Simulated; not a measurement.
# CuCO3: which magnetic order is lowest

A self-consistent run ends on one state, which hangs on the start. Several orders of CuCO3 are therefore started and their energies compared.

Calculated with an electronic-structure code; PBEsol with U = 6 eV on Cu d; plane-wave spin-polarised DFT, collinear, PAW, self-consistent single point; PAW set soft_1.

Report form: the programs' logs are mostly left out.

In doubt: couplings from runs with rigid moments are approximate, which bears on exchange couplings and what follows from them.

## (1) The structure

It takes space group Cm (No. 8, monoclinic). Conventional cell: a = 7.933 Å, b = 4.821 Å, c = 3.092 Å, α = 90.00°, β = 98.99°, γ = 90.00°. Nearest to Cu lie 5 O at 1.98 to 2.22 Å. C has 3 O at 1.24 to 1.33 Å nearest. O has 1 C at 1.33 Å and 2 Cu at 1.98 to 2.05 Å nearest. O has 1 C at 1.24 Å and 1 Cu at 2.22 Å nearest. Farther neighbours and most contacts between anions are not listed.

## (2) Start 1: ferro +

A self-consistent run from these starting moments shows which magnetic state they lead to.

All moments start parallel, the simplest order.

input.yaml reads:

```yaml
crystal:
  lattice:
    - [3.966388, -2.410504, 0.0]
    - [3.966388, 2.410504, 0.0]
    - [-0.483072, 0.0, 3.053562]
  atoms:
    - { symbol: Cu, position: [0.436546, 0.436546, 0.462106], spin: 1.0 }
    - { symbol: C, position: [0.021464, 0.021464, 0.110588] }
    - { symbol: O, position: [0.70691, 0.171647, 0.977615] }
    - { symbol: O, position: [0.171647, 0.70691, 0.977615] }
    - { symbol: O, position: [0.153434, 0.153434, 0.387078] }
magnetization:
  spin_polarized: true
kpoints:
  mp_grid: { grid: [8, 8, 10] }
hamiltonian:
  xc: pbesol
  hubbard:
    sites: [{ species: Cu, l: d, u_eff: 6.0 }]
    projectors: ortho-atomic
  pseudopotentials: { kind: paw, paw: { folder: soft_1 }, xc_functional: pbe }
scf:
  occupations: { method: fermi_dirac, width: 0.05 }
checkpoint:
  write: ground.run
  compress: false
  write_wavefunctions: false
  write_every: 100000
```

Launch:

```sh
dft run input.yaml --threads 4 --pin off --max-ram 8192MiB --backend cpu --events-out ev --progress --plain --runs-dir out
```

It took 37 s on 4 threads of Arm Neoverse V2, shared host; peak memory 0.81 GiB; 2.4 min of CPU time.

Site moment by atom:

```csv
atom,site moment (μB)
Cu1,0.671
C2,0.001
O3,0.096
O4,0.096
O5,0.023
```

The run ends ferromagnetic, with moments up to 0.671 μB.

## (3) Run 2 (antiferro q=(0,0,1/2) +−)

Wavevectors q are in fractions of the reciprocal vectors of the first cell as typed.

Now an order with opposed moments, at the same cutoff and smearing.

To compare like with like, the orbital state of the lowest run so far is carried over.

The cell is doubled to 10 atoms to hold this order.

input.yaml reads:

```yaml
crystal:
  lattice:
    - [3.966388, -2.410504, 0.0]
    - [3.966388, 2.410504, 0.0]
    - [-0.966144, 0.0, 6.107124]
  atoms:
    - { symbol: Cu, position: [0.436546, 0.436546, 0.231053], spin: 1.0 }
    - { symbol: Cu, position: [0.436546, 0.436546, 0.731053], spin: -1.0 }
    - { symbol: C, position: [0.021464, 0.021464, 0.055294] }
    - { symbol: C, position: [0.021464, 0.021464, 0.555294] }
    - { symbol: O, position: [0.70691, 0.171647, 0.4888075] }
    - { symbol: O, position: [0.70691, 0.171647, 0.9888075] }
    - { symbol: O, position: [0.171647, 0.70691, 0.4888075] }
    - { symbol: O, position: [0.171647, 0.70691, 0.9888075] }
    - { symbol: O, position: [0.153434, 0.153434, 0.193539] }
    - { symbol: O, position: [0.153434, 0.153434, 0.693539] }
magnetization:
  spin_polarized: true
kpoints:
  mp_grid: { grid: [8, 8, 5] }
hamiltonian:
  xc: pbesol
  hubbard:
    occupation_matrices:
      a0_more:
        matrix:
          - [0.9945, -0.0013, 0.0, 0.0028, 0.0]
          - [-0.0013, 0.9968, 0.0, 0.0011, 0.0]
          - [0.0, 0.0, 0.9924, 0.0, -0.0002]
          - [0.0028, 0.0011, 0.0, 0.9951, 0.0]
          - [0.0, 0.0, -0.0002, 0.0, 0.9977]
      a0_less:
        matrix:
          - [0.994, -0.0018, 0.0, 0.0036, 0.0]
          - [-0.0018, 0.9967, 0.0, 0.0017, 0.0]
          - [0.0, 0.0, 0.3944, 0.0, -0.1193]
          - [0.0036, 0.0017, 0.0, 0.9941, 0.0]
          - [0.0, 0.0, -0.1193, 0.0, 0.9743]
    sites:
      - { site: 0, l: d, u_eff: 6.0, starting_ns: [{ spin: up, occupation_matrix: a0_more }, { spin: down, occupation_matrix: a0_less }] }
      - { site: 1, l: d, u_eff: 6.0, starting_ns: [{ spin: up, occupation_matrix: a0_less }, { spin: down, occupation_matrix: a0_more }] }
    projectors: ortho-atomic
  pseudopotentials: { kind: paw, paw: { folder: soft_1 }, xc_functional: pbe }
scf:
  occupations: { method: fermi_dirac, width: 0.05 }
  lower_state_search: "off"
checkpoint:
  write: ground.run
  compress: false
  write_wavefunctions: false
  write_every: 100000
```

The job ended after 52 s (4 threads; peak memory 1.1 GiB).

Site moment by atom:

```
atom  site moment (μB)
 Cu1             0.666
 Cu2            -0.666
  C3            -0.002
  C4             0.002
  O5            -0.037
  O6             0.037
  O7            -0.037
  O8             0.037
  O9            -0.011
 O10             0.011
```

The run ends antiferromagnetic, with moments up to 0.666 μB, 0.389 meV an atom below the first run in free energy.

## (4) Start 3: antiferro q=(0,1/2,1/2) +−

The density is converged from the given moments; the state reached depends on that start.

To compare like with like, the orbital state of the lowest run so far is carried over.

The cell is doubled to 10 atoms to hold this order.

This run holds the same structure in another cell (b 4.641 → 9.283 Å, c 6.183 → 5.222 Å, α 97.7 → 35.9°, β 97.7 → 70.7°).

input.yaml reads:

```yaml
crystal:
  lattice:
    - [3.966388, -2.410504, 0.0]
    - [7.932776, 4.821008, 0.0]
    - [3.483316, 2.410504, 3.053562]
  atoms:
    - { symbol: Cu, position: [0.436546, 0.98722, 0.462106], spin: 1.0 }
    - { symbol: Cu, position: [0.436546, 0.48722, 0.462106], spin: -1.0 }
    - { symbol: C, position: [0.021464, 0.955438, 0.110588] }
    - { symbol: C, position: [0.021464, 0.455438, 0.110588] }
    - { symbol: O, position: [0.70691, 0.597016, 0.977615] }
    - { symbol: O, position: [0.70691, 0.097016, 0.977615] }
    - { symbol: O, position: [0.171647, 0.8646475, 0.977615] }
    - { symbol: O, position: [0.171647, 0.3646475, 0.977615] }
    - { symbol: O, position: [0.153434, 0.883178, 0.387078] }
    - { symbol: O, position: [0.153434, 0.383178, 0.387078] }
magnetization:
  spin_polarized: true
kpoints:
  mp_grid: { grid: [7, 5, 9] }
hamiltonian:
  xc: pbesol
  hubbard:
    occupation_matrices:
      a0_more:
        matrix:
          - [0.9943, -0.0014, 0.0, 0.003, 0.0]
          - [-0.0014, 0.9966, 0.0, 0.0013, 0.0]
          - [0.0, 0.0, 0.9919, 0.0, -0.0004]
          - [0.003, 0.0013, 0.0, 0.9946, 0.0]
          - [0.0, 0.0, -0.0004, 0.0, 0.9975]
      a0_less:
        matrix:
          - [0.9942, -0.0017, 0.0, 0.0035, 0.0]
          - [-0.0017, 0.9969, 0.0, 0.0015, 0.0]
          - [0.0, 0.0, 0.3966, 0.0, -0.1199]
          - [0.0035, 0.0015, 0.0, 0.9948, 0.0]
          - [0.0, 0.0, -0.1199, 0.0, 0.9741]
    sites:
      - { site: 0, l: d, u_eff: 6.0, starting_ns: [{ spin: up, occupation_matrix: a0_more }, { spin: down, occupation_matrix: a0_less }] }
      - { site: 1, l: d, u_eff: 6.0, starting_ns: [{ spin: up, occupation_matrix: a0_less }, { spin: down, occupation_matrix: a0_more }] }
    projectors: ortho-atomic
  pseudopotentials: { kind: paw, paw: { folder: soft_1 }, xc_functional: pbe }
scf:
  occupations: { method: fermi_dirac, width: 0.05 }
  lower_state_search: "off"
checkpoint:
  write: ground.run
  compress: false
  write_wavefunctions: false
  write_every: 100000
```

Elapsed: 48 s, on 4 threads; peak memory 1.5 GiB.

Site moment by atom:

| atom | site moment (μB) |
| --- | --- |
| Cu1 | 0.641 |
| Cu2 | -0.641 |
| C3 | 0.000 |
| C4 | 0.000 |
| O5 | -0.029 |
| O6 | 0.029 |
| O7 | -0.030 |
| O8 | 0.030 |
| O9 | -0.001 |
| O10 | 0.001 |

The run ends antiferromagnetic, with moments up to 0.641 μB, 7.47 meV an atom below the first run in free energy.

## (5) Start 4: antiferro q=(1/2,1/2,1/2) +−

The shells start from the occupation matrices of the lowest run so far, in the hope that the orders share one orbital state.

The cell is doubled to 10 atoms to hold this order.

This run holds the same structure in another cell (a 4.641 → 9.283 Å, b 9.283 → 7.933 Å, α 35.9 → 48.2°, β 70.7 → 35.9°, γ 62.6 → 31.3°).

input.yaml reads:

```yaml
crystal:
  lattice:
    - [7.932776, -4.821008, 0.0]
    - [7.932776, 0.0, 0.0]
    - [3.483316, -2.410504, 3.053562]
  atoms:
    - { symbol: Cu, position: [0.768947, 0.436546, 0.462106], spin: 1.0 }
    - { symbol: Cu, position: [0.268947, 0.436546, 0.462106], spin: -1.0 }
    - { symbol: C, position: [0.944706, 0.021464, 0.110588] }
    - { symbol: C, position: [0.444706, 0.021464, 0.110588] }
    - { symbol: O, position: [0.778824, 0.171647, 0.977615] }
    - { symbol: O, position: [0.278824, 0.171647, 0.977615] }
    - { symbol: O, position: [0.243561, 0.70691, 0.977615] }
    - { symbol: O, position: [0.743561, 0.70691, 0.977615] }
    - { symbol: O, position: [0.806461, 0.153434, 0.387078] }
    - { symbol: O, position: [0.306461, 0.153434, 0.387078] }
magnetization:
  spin_polarized: true
kpoints:
  mp_grid: { grid: [7, 7, 14] }
hamiltonian:
  xc: pbesol
  hubbard:
    occupation_matrices:
      a0_more:
        matrix:
          - [0.9944, -0.0014, 0.0, 0.003, 0.0]
          - [-0.0014, 0.9967, 0.0, 0.0013, 0.0]
          - [0.0, 0.0, 0.9897, 0.0, -0.0007]
          - [0.003, 0.0013, 0.0, 0.9949, 0.0]
          - [0.0, 0.0, -0.0007, 0.0, 0.9976]
      a0_less:
        matrix:
          - [0.9941, -0.0016, -0.0003, 0.0034, -0.0001]
          - [-0.0016, 0.997, -0.0002, 0.0015, -0.0001]
          - [-0.0003, -0.0002, 0.4172, 0.0004, -0.115]
          - [0.0034, 0.0015, 0.0004, 0.9946, 0.0001]
          - [-0.0001, -0.0001, -0.115, 0.0001, 0.9752]
    sites:
      - { site: 0, l: d, u_eff: 6.0, starting_ns: [{ spin: up, occupation_matrix: a0_more }, { spin: down, occupation_matrix: a0_less }] }
      - { site: 1, l: d, u_eff: 6.0, starting_ns: [{ spin: up, occupation_matrix: a0_less }, { spin: down, occupation_matrix: a0_more }] }
    projectors: ortho-atomic
  pseudopotentials: { kind: paw, paw: { folder: soft_1 }, xc_functional: pbe }
scf:
  occupations: { method: fermi_dirac, width: 0.05 }
  lower_state_search: "off"
checkpoint:
  write: ground.run
  compress: false
  write_wavefunctions: false
  write_every: 100000
```

The job ended after 88 s (4 threads; peak memory 2.7 GiB).

The run ends antiferromagnetic, with moments up to 0.667 μB, 0.436 meV an atom below the first run in free energy.

## (6) Order 5, typed as antiferro q=(0,1/2,0) +−

The shells start from the occupation matrices of the lowest run so far, in the hope that the orders share one orbital state.

This order needs a doubled cell of 10 atoms.

This run holds the same structure in another cell (a 9.283 → 4.641 Å, b 7.933 → 9.283 Å, c 5.222 → 3.092 Å, α 48.2 → 97.7°, β 35.9 → 97.7°, γ 31.3 → 62.6°).

input.yaml, the sections that differ from step 5:

```yaml
crystal:
  lattice:
    - [3.966388, -2.410504, 0.0]
    - [7.932776, 4.821008, 0.0]
    - [-0.483072, 0.0, 3.053562]
  atoms:
    - { symbol: Cu, position: [0.436546, 0.218273, 0.462106], spin: 1.0 }
    - { symbol: Cu, position: [0.436546, 0.718273, 0.462106], spin: -1.0 }
    - { symbol: C, position: [0.021464, 0.010732, 0.110588] }
    - { symbol: C, position: [0.021464, 0.510732, 0.110588] }
    - { symbol: O, position: [0.70691, 0.0858235, 0.977615] }
    - { symbol: O, position: [0.70691, 0.5858235, 0.977615] }
    - { symbol: O, position: [0.171647, 0.353455, 0.977615] }
    - { symbol: O, position: [0.171647, 0.853455, 0.977615] }
    - { symbol: O, position: [0.153434, 0.076717, 0.387078] }
    - { symbol: O, position: [0.153434, 0.576717, 0.387078] }
kpoints:
  mp_grid: { grid: [8, 4, 10] }
# magnetization, hamiltonian, scf, checkpoint: as in step 5
```

The job ended after 46 s (4 threads; peak memory 1.5 GiB).

The run ends antiferromagnetic, with moments up to 0.645 μB, 6.43 meV an atom below the first run in free energy.

## (7) Run 6 (antiferro q=(0,0,1/2) +−)

The same order again, its shells started from the orbital state of the lowest run.

input.yaml, the sections that differ from step 6:

```yaml
crystal:
  lattice:
    - [3.966388, -2.410504, 0.0]
    - [3.966388, 2.410504, 0.0]
    - [-0.966144, 0.0, 6.107124]
  atoms:
    - { symbol: Cu, position: [0.436546, 0.436546, 0.231053], spin: 1.0 }
    - { symbol: Cu, position: [0.436546, 0.436546, 0.731053], spin: -1.0 }
    - { symbol: C, position: [0.021464, 0.021464, 0.055294] }
    - { symbol: C, position: [0.021464, 0.021464, 0.555294] }
    - { symbol: O, position: [0.70691, 0.171647, 0.4888075] }
    - { symbol: O, position: [0.70691, 0.171647, 0.9888075] }
    - { symbol: O, position: [0.171647, 0.70691, 0.4888075] }
    - { symbol: O, position: [0.171647, 0.70691, 0.9888075] }
    - { symbol: O, position: [0.153434, 0.153434, 0.193539] }
    - { symbol: O, position: [0.153434, 0.153434, 0.693539] }
kpoints:
  mp_grid: { grid: [8, 8, 5] }
# magnetization, hamiltonian, scf, checkpoint: as in step 6
```

Elapsed: 99 s, on 4 threads; peak memory 1.7 GiB.

The run ends antiferromagnetic, with moments up to 0.666 μB, 0.389 meV an atom below the first run in free energy.

It ends on the same state as the earlier run of this order.

## (8) Order 7, typed as ferro +

The same order again, its shells started from the orbital state of the lowest run.

input.yaml reads:

```yaml
crystal:
  lattice:
    - [3.966388, -2.410504, 0.0]
    - [3.966388, 2.410504, 0.0]
    - [-0.483072, 0.0, 3.053562]
  atoms:
    - { symbol: Cu, position: [0.436546, 0.436546, 0.462106], spin: 1.0 }
    - { symbol: C, position: [0.021464, 0.021464, 0.110588] }
    - { symbol: O, position: [0.70691, 0.171647, 0.977615] }
    - { symbol: O, position: [0.171647, 0.70691, 0.977615] }
    - { symbol: O, position: [0.153434, 0.153434, 0.387078] }
magnetization:
  spin_polarized: true
kpoints:
  mp_grid: { grid: [8, 8, 10] }
hamiltonian:
  xc: pbesol
  hubbard:
    occupation_matrices:
      a0_more:
        matrix:
          - [0.9944, -0.0014, 0.0, 0.003, 0.0]
          - [-0.0014, 0.9967, 0.0, 0.0013, 0.0]
          - [0.0, 0.0, 0.9897, 0.0, -0.0007]
          - [0.003, 0.0013, 0.0, 0.9949, 0.0]
          - [0.0, 0.0, -0.0007, 0.0, 0.9976]
      a0_less:
        matrix:
          - [0.9941, -0.0016, -0.0003, 0.0034, -0.0001]
          - [-0.0016, 0.997, -0.0002, 0.0015, -0.0001]
          - [-0.0003, -0.0002, 0.4172, 0.0004, -0.115]
          - [0.0034, 0.0015, 0.0004, 0.9946, 0.0001]
          - [-0.0001, -0.0001, -0.115, 0.0001, 0.9752]
    sites:
      - { site: 0, l: d, u_eff: 6.0, starting_ns: [{ spin: up, occupation_matrix: a0_more }, { spin: down, occupation_matrix: a0_less }] }
    projectors: ortho-atomic
  pseudopotentials: { kind: paw, paw: { folder: soft_1 }, xc_functional: pbe }
scf:
  occupations: { method: fermi_dirac, width: 0.05 }
  lower_state_search: "off"
checkpoint:
  write: ground.run
  compress: false
  write_wavefunctions: false
  write_every: 100000
```

Elapsed: 46 s, on 4 threads; peak memory 1.2 GiB; 3 min of CPU time.

The run ends ferromagnetic, with moments up to 0.671 μB.

It ends on the same state as the earlier run of this order.

## (9) Energies of the orders

Lowest of the starts tried; no proof of the ground state. Ranking, by row:

```
                 typed order        final state  order kept  energy over the lowest (meV an atom)  energy (meV a magnetic atom)  largest moment (μB)  net moment (μB a cell)  atoms
  antiferro q=(0,1/2,1/2) +-  antiferromagnetic         yes                                     0                             0                0.641                       0     10
    antiferro q=(0,1/2,0) +-  antiferromagnetic         yes                                 1.036                         5.179                0.645                       0     10
antiferro q=(1/2,1/2,1/2) +-  antiferromagnetic         yes                                  7.03                         35.15                0.667                       0     10
    antiferro q=(0,0,1/2) +-  antiferromagnetic         yes                                 7.077                         35.38                0.666                       0     10
                     ferro +      ferromagnetic         yes                                 7.466                         37.33                0.671                   0.999      5
```

## (10) Against a Heisenberg model

Couplings from a run on the lowest state (rigid moments), the nearest shells, then any above a tenth of the largest J:

```
 pair  distance (Å)  mean J (meV)  range within the shell (meV)
Cu–Cu          3.09         -2.01                             0
Cu–Cu          4.64        0.0341                             0
Cu–Cu          4.82         -6.98                             0
Cu–Cu          5.22        0.0522                             0
Cu–Cu          5.73         0.198                             0
Cu–Cu          5.91       0.00367                             0
Cu–Cu          6.18        0.0135                             0
Cu–Cu          7.22      -0.00294                             0
```

With E = −Σ J e·e over ordered pairs, summed pair by pair out to 11.82 Å, the orders cost (meV a magnetic atom):

```csv
typed order,self-consistent,from the couplings
"antiferro q=(0,1/2,1/2) +-",0.0,0.0
"antiferro q=(0,1/2,0) +-",5.2,9.9
"antiferro q=(1/2,1/2,1/2) +-",35.2,29.4
"antiferro q=(0,0,1/2) +-",35.4,29.6
ferro +,37.3,36.0
```

## (11) Results

```yaml
lowest_state_found: antiferromagnetic (typed antiferro q=(0,1/2,1/2) +−)
largest_site_moment_in_that_state: 0.641 μB
net_moment_a_cell_in_that_state: 0 μB
next_state: antiferromagnetic, 5.18 meV a magnetic atom higher
```

**Reading.** Of the runs that finished, the antiferromagnetic state from the start «antiferro q=(0,1/2,1/2) +−» lies lowest, with moments up to 0.641 μB, 5.2 meV a magnetic atom below the next, another antiferromagnetic state. The moments on Cu change by no more than 5 % between the orders, so they keep their size. The couplings rank the orders as the self-consistent runs do; the largest miss is 5.76 meV, on an order at 35.4 meV.

Caveats: The k meshes of the cells are not all equivalent, which blurs small differences. Only 5 distinct end states were reached, which is no proof of the ground state: further patterns and wavevectors are not in the ranking. The cell is a computed entry of a database, at its computed volume; whether it is the phase that this substance takes at low temperature was not checked, so the results belong to this structure alone. The program's own search for lower states was off in the run that this rests on.

[Logs and program files are shortened in this print: banners, set-up blocks, solver, clock and traceback lines can be left out without a mark of their own.]

[Logs are printed without paths, hosts, clocks, repeated set-up lines and the standing remarks that a program may print on its own settings, such as how far it seeks lower states.]

[Hosts, paths, dates, database ids (printed as entryN), source tags and the programs' standing remarks are cut or masked in the printed files.]

[Where a cell is said to come from a database of computed structures, the database is the Materials Project.]
